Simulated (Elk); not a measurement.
**Fixed-spin-moment curve of MnCl2 (Scacchite)**

Aim: the energy of MnCl2 (Scacchite) as a function of its total spin moment.

Program: Elk 11.2.3 (patched build). Level of theory: PBE; all-electron APW+lo, Dirac cores, scalar-relativistic bands. Results are calculated unless marked as measured.

The database entry behind the starting cell has ideal inner coordinates that were not refined, so it need not match the best structure at ambient conditions.

## Step 1: The structure

It takes space group R-3m (No. 166, trigonal). Conventional cell: a = 3.686 Å, b = 3.686 Å, c = 17.470 Å, α = 90.00°, β = 90.00°, γ = 120.00°. Nearest to Mn lie 6 Cl at 2.58 Å. Nearest to Cl lie 3 Mn at 2.58 Å. Farther neighbours and most contacts between anions are not listed.

## Step 2: Unconstrained state

The free run shows where the moment settles by itself and gives the state from which the held runs start.

Moments are seeded by fields in the spheres (the last three columns under atoms), set against the wanted direction and reduced each loop.

elk.in

```
tasks
  0

xctype
  20

rgkmax
  7.0

nempty
  14

swidth
  0.003

reducebf
  0.6

epsengy
  1e-05

maxscl
  120

lmaxi
  3

spinpol
  .true.

sppath
  './'

avec
  3.48276524769 2.01077545324 11.00450513234
  -3.48276524769 2.01077545324 11.00450513234
  0.00000000000 -4.02155090649 11.00450513234

atoms
  2
  'Mn.in'
  1
  0.0000000000 0.0000000000 0.0000000000   0.000000 0.000000 -0.450000
  'Cl.in'
  2
  0.2500000000 0.2500000000 0.2500000000   0.000000 0.000000 0.000000
  0.7500000000 0.7500000000 0.7500000000   0.000000 0.000000 0.000000

ngridk
  6 6 6
```

On the command line:

```bash
$ OMP_NUM_THREADS=4 elk
```

Numbers of over 12 decimals in the logs are rounded to 6 here.

The log of the run:

```text
┌─────────────────────────┐
│ Elk code version 11.2.3 │
└─────────────────────────┘

All units are atomic (Hartree, Bohr, etc.)

┌─────────────────────────────────────────────────┐
│ Ground-state run starting from atomic densities │
└─────────────────────────────────────────────────┘

Lattice vectors :
   3.482765248       2.010775453       11.00450513
  -3.482765248       2.010775453       11.00450513
   0.000000000      -4.021550906       11.00450513

Reciprocal lattice vectors :
  0.9020397386      0.5207928859      0.1903216071
 -0.9020397386      0.5207928859      0.1903216071
  0.2012646972E-16  -1.041585772      0.1903216071

Unit cell volume      :    462.3911836
Brillouin zone volume :   0.5364510013

Muffin-tin inner radius fraction :   0.1000000000E-01

Nuclei treated as point charges

Species : 1 (Mn)
 parameters loaded from : Mn.in
 name : manganese
 nuclear charge    :   -25.00000000
 electronic charge :    25.00000000
 atomic mass :    100145.9370
 muffin-tin radius :    2.400000000
 number of radial points in muffin-tin :    993
 inner part over the whole radius :   0.9953723401E-02
 number on inner part of muffin-tin    :    700
 approximate nuclear radius :   0.7074591925E-04
 number of mesh points to nuclear radius :    330
 atomic positions (lattice), magnetic fields (Cartesian) :
  1 :   0.00000000  0.00000000  0.00000000    0.00000000  0.00000000 -0.45000000

Species : 2 (Cl)
 parameters loaded from : Cl.in
 name : chlorine
 nuclear charge    :   -17.00000000
 electronic charge :    17.00000000
 atomic mass :    64626.86550
 muffin-tin radius :    2.200000000
 number of radial points in muffin-tin :    793
 inner part over the whole radius :   0.9992010025E-02
 number on inner part of muffin-tin    :    555
 approximate nuclear radius :   0.6305718926E-04
 number of mesh points to nuclear radius :    253
 atomic positions (lattice), magnetic fields (Cartesian) :
  1 :   0.25000000  0.25000000  0.25000000    0.00000000  0.00000000  0.00000000
  2 :  -0.25000000 -0.25000000 -0.25000000    0.00000000  0.00000000  0.00000000

Total number of atoms per unit cell :    3
Total muffin-tin volume :    147.1103120
 ratio of muffin-tin to unit cell volume :   0.3181512044

Spin treatment :
 spin-polarised
 global magnetic field (Cartesian) :    0.000000000       0.000000000       0.000000000
 collinear magnetisation in z-direction

Number of Bravais lattice symmetries :   12
Number of crystal symmetries         :   12
Crystal has inversion symmetry
Real symmetric eigensolver will be used

k-point grid :      6     6     6
k-point offset :    0.000000000       0.000000000       0.000000000
k-point set is reduced with full crystal symmetry group
Total number of k-points :       32

Muffin-tin radius times maximum |G+k| :    7.000000000
 using average radius
Maximum |G+k| for APW functions       :    3.088235294
Maximum (1/2)|G+k|²                   :    4.768598616
Maximum |G| for potential and density :    12.00000000
Constant for pseudocharge density :    7
 order of it for each species :   14  14
 order of it for pair densities of each species (exact exchange by exxq0 0: 14) :   11   9
Radial integration step length :    1

G-vector grid sizes :     45    45    45
Number of G-vectors :    13519

Maximum angular momentum used for
 APW functions            :    8
 outer part of muffin-tin :    6
 inner part of muffin-tin :    3

Total nuclear charge    :   -59.00000000
Total core charge       :    30.00000000
Total valence charge    :    29.00000000
Total excess charge     :    0.000000000
Total electronic charge :    59.00000000

Effective Wigner radius, rₛ :    1.232223938

Number of empty states         :     42
Total number of valence states :    114
Total number of core states    :     30

Third-order local-orbitals added for an l without core states : T
Total number of local-orbitals :     33

Exchange-correlation functional :     20     0     0
 Perdew-Burke-Ernzerhof, Phys. Rev. Lett. 77, 3865 (1996)
 gradient requirement :    1
 generalised gradient approximation (GGA)

Smearing type :    3
 Fermi-Dirac
Smearing width :   0.3000000000E-02
Effective electronic temperature (K) :    947.3250744

Mixing type :    3
 Broyden mixing, J. Phys. A: Math. Gen. 17, L317 (1984)

Kohn-Sham potential initialised from atomic data

┌──────────────────────────────┐
│ Self-consistent loop started │
└──────────────────────────────┘

┌─────────────────┐
│ Loop number : 1 │
└─────────────────┘

Energies :
 Fermi                       :    -0.14171098038145E-01
 sum of occupied eigenvalues :     -1207.0830828423
 electron kinetic            :      2101.4884805809
 core electron kinetic       :      1943.9545422428
 Coulomb                     :     -4074.9382909827
 Coulomb potential           :     -3159.6521101405
 nuclear-nuclear             :     -286.89571676531
 electron-nuclear            :     -4423.5617532334
 Hartree                     :      635.51917901603
 Madelung                    :     -2495.1122359125
 xc potential                :     -148.71036481305
 xc effective B-field        :    -0.363878
 external B-field            :      0.000000
 exchange                    :     -106.40494566367
 correlation                 :     -2.440423
 electron entropic           :    -0.59322832042071E-03
 total energy                :     -2082.2957718429
 (external B-field energy excluded from total)

Density of states at Fermi energy :    14.12758776
 (states/Hartree/unit cell)

Estimated indirect band gap :   0.1115912616E-01
 from k-point 13 to k-point 13
Estimated direct band gap   :   0.1115912616E-01
 at k-point 13

Charges :
 core                        :    30.00000000
 valence                     :    29.00000000
 interstitial                :    4.224332260
 muffin-tins (core leakage)
  species : 1 (Mn)
   atom 1                    :    23.46374898     ( -0.2246776489E-06)
  species : 2 (Cl)
   atom 1                    :    15.65595938     (  0.1488483096E-04)
   atom 2                    :    15.65595938     (  0.1488483096E-04)
 total in muffin-tins        :    54.77566774
 total calculated charge     :    58.99899356
 total charge                :    59.00000000
 error                       :   0.1006437779E-02

Moments :
 interstitial                :   0.2787018621
 muffin-tins
  species : 1 (Mn)
   atom 1                    :    4.356169370
  species : 2 (Cl)
   atom 1                    :   0.1600738661
   atom 2                    :   0.1600738661
 total in muffin-tins        :    4.676317102
 total moment                :    4.955018964

┌─────────────────┐
│ Loop number : 2 │
└─────────────────┘

Energies :
 Fermi                       :    -0.12856252410933E-01
 sum of occupied eigenvalues :     -1207.0087499983
 electron kinetic            :      2098.7266015001
 core electron kinetic       :      1942.2703892158
 Coulomb                     :     -4074.9109038450
 Coulomb potential           :     -3159.6759664078
 nuclear-nuclear             :     -286.89571676531
 electron-nuclear            :     -4423.4824409526
 Hartree                     :      635.46725387292
 Madelung                    :     -2495.0729206411
 xc potential                :     -145.82674613364
 xc effective B-field        :    -0.364551
 external B-field            :      0.000000
 exchange                    :     -106.40306140550
 correlation                 :     -2.440330
 electron entropic           :    -0.55560724777466E-03
 total energy                :     -2085.0282489852
 (external B-field energy excluded from total)

Density of states at Fermi energy :    13.05657170
 (states/Hartree/unit cell)

Estimated indirect band gap :   0.1165032161E-01
 from k-point 13 to k-point 13
Estimated direct band gap   :   0.1165032161E-01
 at k-point 13

Charges :
 core                        :    30.00000000
 valence                     :    29.00000000
 interstitial                :    4.224748908
 muffin-tins (core leakage)
  species : 1 (Mn)
   atom 1                    :    23.46088309     ( -0.2246776010E-06)
  species : 2 (Cl)
   atom 1                    :    15.65718400     (  0.1488589893E-04)
   atom 2                    :    15.65718400     (  0.1488589893E-04)
 total in muffin-tins        :    54.77525109
 total calculated charge     :    58.99899387
 total charge                :    59.00000000
 error                       :   0.1006132020E-02

Moments :
 interstitial                :   0.2792021627
 muffin-tins
  species : 1 (Mn)
   atom 1                    :    4.360392776
  species : 2 (Cl)
   atom 1                    :   0.1595062068
   atom 2                    :   0.1595062068
 total in muffin-tins        :    4.679405190
 total moment                :    4.958607353

RMS change in Kohn-Sham potential (target) :    3.785544151     (  0.1000000000E-05)
Absolute change in total energy (target)   :    2.732477142     (  0.1000000000E-04)

[... loops 3 to 14 left out ...]

┌──────────────────┐
│ Loop number : 15 │
└──────────────────┘

Energies :
 Fermi                       :     0.104726
 sum of occupied eigenvalues :     -1200.0088090812
 electron kinetic            :      2100.8240838297
 core electron kinetic       :      1943.6677315428
 Coulomb                     :     -4073.8175138867
 Coulomb potential           :     -3159.9361127222
 nuclear-nuclear             :     -286.89571676531
 electron-nuclear            :     -4420.9510316141
 Hartree                     :      634.02923449267
 Madelung                    :     -2493.8494575256
 xc potential                :     -140.51038627965
 xc effective B-field        :    -0.386388
 external B-field            :      0.000000
 exchange                    :     -106.33691979911
 correlation                 :     -2.437705
 electron entropic           :    -0.27802961677250E-06
 total energy                :     -2081.7680551240
 (external B-field energy excluded from total)

Density of states at Fermi energy :   0.2410708705E-02
 (states/Hartree/unit cell)

Estimated indirect band gap :   0.6251692100E-01
 from k-point 13 to k-point 13
Estimated direct band gap   :   0.6251692100E-01
 at k-point 13

Charges :
 core                        :    30.00000000
 valence                     :    29.00000000
 interstitial                :    4.246704751
 muffin-tins (core leakage)
  species : 1 (Mn)
   atom 1                    :    23.40859900     ( -0.2246774997E-06)
  species : 2 (Cl)
   atom 1                    :    15.67234812     (  0.1504419505E-04)
   atom 2                    :    15.67234812     (  0.1504419505E-04)
 total in muffin-tins        :    54.75329525
 total calculated charge     :    58.99901825
 total charge                :    59.00000000
 error                       :   0.9817466810E-03

Moments :
 interstitial                :   0.2758674249
 muffin-tins
  species : 1 (Mn)
   atom 1                    :    4.507098959
  species : 2 (Cl)
   atom 1                    :   0.1085367007
   atom 2                    :   0.1085367007
 total in muffin-tins        :    4.724172360
 total moment                :    5.000039785

RMS change in Kohn-Sham potential (target) :   0.5133206315E-06 (  0.1000000000E-05)
Absolute change in total energy (target)   :   0.2824705916E-05 (  0.1000000000E-04)

Convergence targets achieved

┌──────────────────┐
│ Loop number : 16 │
└──────────────────┘

Energies :
 Fermi                       :     0.104725
 sum of occupied eigenvalues :     -1200.0088059160
 electron kinetic            :      2100.8240822322
 core electron kinetic       :      1943.6677311964
 Coulomb                     :     -4073.8175120319
 Coulomb potential           :     -3159.9361132018
 nuclear-nuclear             :     -286.89571676531
 electron-nuclear            :     -4420.9510275826
 Hartree                     :      634.02923231603
 Madelung                    :     -2493.8494554310
 xc potential                :     -140.51038585882
 xc effective B-field        :    -0.386387
 external B-field            :      0.000000
 exchange                    :     -106.33691904144
 correlation                 :     -2.437705
 electron entropic           :    -0.27809268575568E-06
 total energy                :     -2081.7680541615
 (external B-field energy excluded from total)

Density of states at Fermi energy :   0.2411299271E-02
 (states/Hartree/unit cell)

Estimated indirect band gap :   0.6251546716E-01
 from k-point 13 to k-point 13
Estimated direct band gap   :   0.6251546716E-01
 at k-point 13

Charges :
 core                        :    30.00000000
 valence                     :    29.00000000
 interstitial                :    4.246704492
 muffin-tins (core leakage)
  species : 1 (Mn)
   atom 1                    :    23.40859963     ( -0.2246773327E-06)
  species : 2 (Cl)
   atom 1                    :    15.67234794     (  0.1504419339E-04)
   atom 2                    :    15.67234794     (  0.1504419339E-04)
 total in muffin-tins        :    54.75329551
 total calculated charge     :    58.99901825
 total charge                :    59.00000000
 error                       :   0.9817472691E-03

Moments :
 interstitial                :   0.2758681396
 muffin-tins
  species : 1 (Mn)
   atom 1                    :    4.507093137
  species : 2 (Cl)
   atom 1                    :   0.1085392542
   atom 2                    :   0.1085392542
 total in muffin-tins        :    4.724171645
 total moment                :    5.000039785

┌──────────────────────────────┐
│ Self-consistent loop stopped │
└──────────────────────────────┘

Wrote STATE.OUT
```

It took 48 s on 4 threads of Arm Neoverse V2, shared host; peak memory 0.22 GiB; 3 min of CPU time.

Spin moment in the muffin-tin sphere by atom:

| atom | spin moment in the muffin-tin sphere (μB) |
| --- | --- |
| Mn1 | 4.51 |
| Cl2 | 0.11 |
| Cl3 | 0.11 |

Read from the output:

```
density of states at the Fermi level : 8.86e-5 states/eV/cell
moment between the spheres           : 0.2759 μB
magnetization                        : 5.000 μB
final state                          : ferromagnetic
```

After 16 cycles the largest moment stands at 4.51 μB.

## Step 3: Moment fixed at 4.5 μB

Holding the total moment away from its free value maps the energy around and beyond the minimum.

A uniform field is adjusted until the total moment meets the target; the run goes on from the state before.

Edit elk.in of step 2 so:

```diff
@@ -1,3 +1,3 @@
 tasks
-  0
+  1
 
@@ -30,2 +30,11 @@
 
+fsmtype
+  1
+
+momfix
+  0.000000 0.000000 4.500000
+
+taufsm
+  0.005
+
 sppath
@@ -42,3 +51,3 @@
   1
-  0.0000000000 0.0000000000 0.0000000000   0.000000 0.000000 -0.450000
+  0.0000000000 0.0000000000 0.0000000000   0.000000 0.000000 -0.000450
   'Cl.in'
```

On the command line:

```bash
$ OMP_NUM_THREADS=4 elk
```

The log of the run:

```text
┌─────────────────────────┐
│ Elk code version 11.2.3 │
└─────────────────────────┘

All units are atomic (Hartree, Bohr, etc.)

┌──────────────────────────────────────────┐
│ Ground-state run resuming from STATE.OUT │
└──────────────────────────────────────────┘

Lattice vectors :
   3.482765248       2.010775453       11.00450513
  -3.482765248       2.010775453       11.00450513
   0.000000000      -4.021550906       11.00450513

Species : 1 (Mn)
 muffin-tin radius :    2.400000000
 atomic positions (lattice), magnetic fields (Cartesian) :
  1 :   0.00000000  0.00000000  0.00000000    0.00000000  0.00000000  0.00000000

Species : 2 (Cl)
 muffin-tin radius :    2.200000000
 atomic positions (lattice), magnetic fields (Cartesian) :
  1 :   0.25000000  0.25000000  0.25000000    0.00000000  0.00000000  0.00000000
  2 :  -0.25000000 -0.25000000 -0.25000000    0.00000000  0.00000000  0.00000000

Total number of atoms per unit cell :    3
Total muffin-tin volume :    147.1103120
 ratio of muffin-tin to unit cell volume :   0.3181512044

Spin treatment :
 spin-polarised
 global magnetic field (Cartesian) :    0.000000000       0.000000000       0.000000000
 collinear magnetisation in z-direction
 fixed spin moment (FSM) calculation, type :    1
  fixing total moment to (Cartesian) :
     0.000000000       0.000000000       4.500000000

Number of Bravais lattice symmetries :   12
Number of crystal symmetries         :   12
Crystal has inversion symmetry
Real symmetric eigensolver will be used

k-point grid :      6     6     6
k-point offset :    0.000000000       0.000000000       0.000000000
k-point set is reduced with full crystal symmetry group
Total number of k-points :       32

Muffin-tin radius times maximum |G+k| :    7.000000000
 using average radius
Maximum |G+k| for APW functions       :    3.088235294
Maximum (1/2)|G+k|²                   :    4.768598616
Maximum |G| for potential and density :    12.00000000
Constant for pseudocharge density :    7
 order of it for each species :   14  14
 order of it for pair densities of each species (exact exchange by exxq0 0: 14) :   11   9
Radial integration step length :    1

G-vector grid sizes :     45    45    45
Number of G-vectors :    13519

Maximum angular momentum used for
 APW functions            :    8
 outer part of muffin-tin :    6

Number of empty states         :     42
Total number of valence states :    114
Total number of core states    :     30

Third-order local-orbitals added for an l without core states : T
Total number of local-orbitals :     33

Exchange-correlation functional :     20     0     0
 Perdew-Burke-Ernzerhof, Phys. Rev. Lett. 77, 3865 (1996)
 gradient requirement :    1
 generalised gradient approximation (GGA)

Smearing type :    3
 Fermi-Dirac
Smearing width :   0.3000000000E-02
Effective electronic temperature (K) :    947.3250744

Mixing type :    1
 Adaptive linear mixing

Potential read in from STATE.OUT

┌──────────────────────────────┐
│ Self-consistent loop started │
└──────────────────────────────┘

[... earlier loops left out ...]

┌──────────────────┐
│ Loop number : 77 │
└──────────────────┘

Energies :
 Fermi                       :     0.106999
 sum of occupied eigenvalues :     -1199.8935177095
 electron kinetic            :      2100.7129358776
 core electron kinetic       :      1943.6899059775
 Coulomb                     :     -4073.7313506461
 Coulomb potential           :     -3159.9093928501
 nuclear-nuclear             :     -286.89571676531
 electron-nuclear            :     -4420.8087068190
 Hartree                     :      633.97307293820
 Madelung                    :     -2493.7766542211
 xc potential                :     -140.51361716148
 xc effective B-field        :    -0.326315
 external B-field            :      0.000000
 exchange                    :     -106.29035990307
 correlation                 :     -2.441371
 electron entropic           :    -0.29850293148450E-02
 total energy                :     -2081.7531309815
 (external B-field energy excluded from total)

Density of states at Fermi energy :    100.3174146
 (states/Hartree/unit cell)

Estimated indirect band gap :   0.3468677894E-03
 from k-point 32 to k-point 18
Estimated direct band gap   :   0.1417011568E-02
 at k-point 13

Charges :
 core                        :    30.00000000
 valence                     :    29.00000000
 interstitial                :    4.254890328
 muffin-tins (core leakage)
  species : 1 (Mn)
   atom 1                    :    23.43399325     ( -0.2246775122E-06)
  species : 2 (Cl)
   atom 1                    :    15.65555821     (  0.1500102004E-04)
   atom 2                    :    15.65555821     (  0.1500102004E-04)
 total in muffin-tins        :    54.74510967
 total calculated charge     :    58.99904932
 total charge                :    59.00000000
 error                       :   0.9506806710E-03

Moments :
 interstitial                :   0.2210255968
 muffin-tins
  species : 1 (Mn)
   atom 1                    :    4.158591400
  species : 2 (Cl)
   atom 1                    :   0.6021391012E-01
   atom 2                    :   0.6021391012E-01
 total in muffin-tins        :    4.279019221
 total moment                :    4.500044817

FSM global effective field   :   0.3174822950E-01

┌──────────────────────────────┐
│ Self-consistent loop stopped │
└──────────────────────────────┘

Wrote STATE.OUT
```

The job ended after 3.9 min (4 threads; peak memory 0.21 GiB).

Numbers from this step:

```yaml
magnetization: 4.500 μB
```

It lies 406 meV a cell above the free run.

[end of part 1 of 2]

[Logs and program files are shortened in this print: banners, set-up blocks, solver, clock and traceback lines can be left out without a mark of their own.]

[Logs are printed without paths, hosts, clocks, repeated set-up lines and the standing remarks that a program may print on its own settings, such as how far it seeks lower states.]

[Hosts, paths, dates, database ids (printed as entryN), source tags and the programs' standing remarks are cut or masked in the printed files.]

[Where a cell is said to come from a database of computed structures, the database is the Materials Project.]
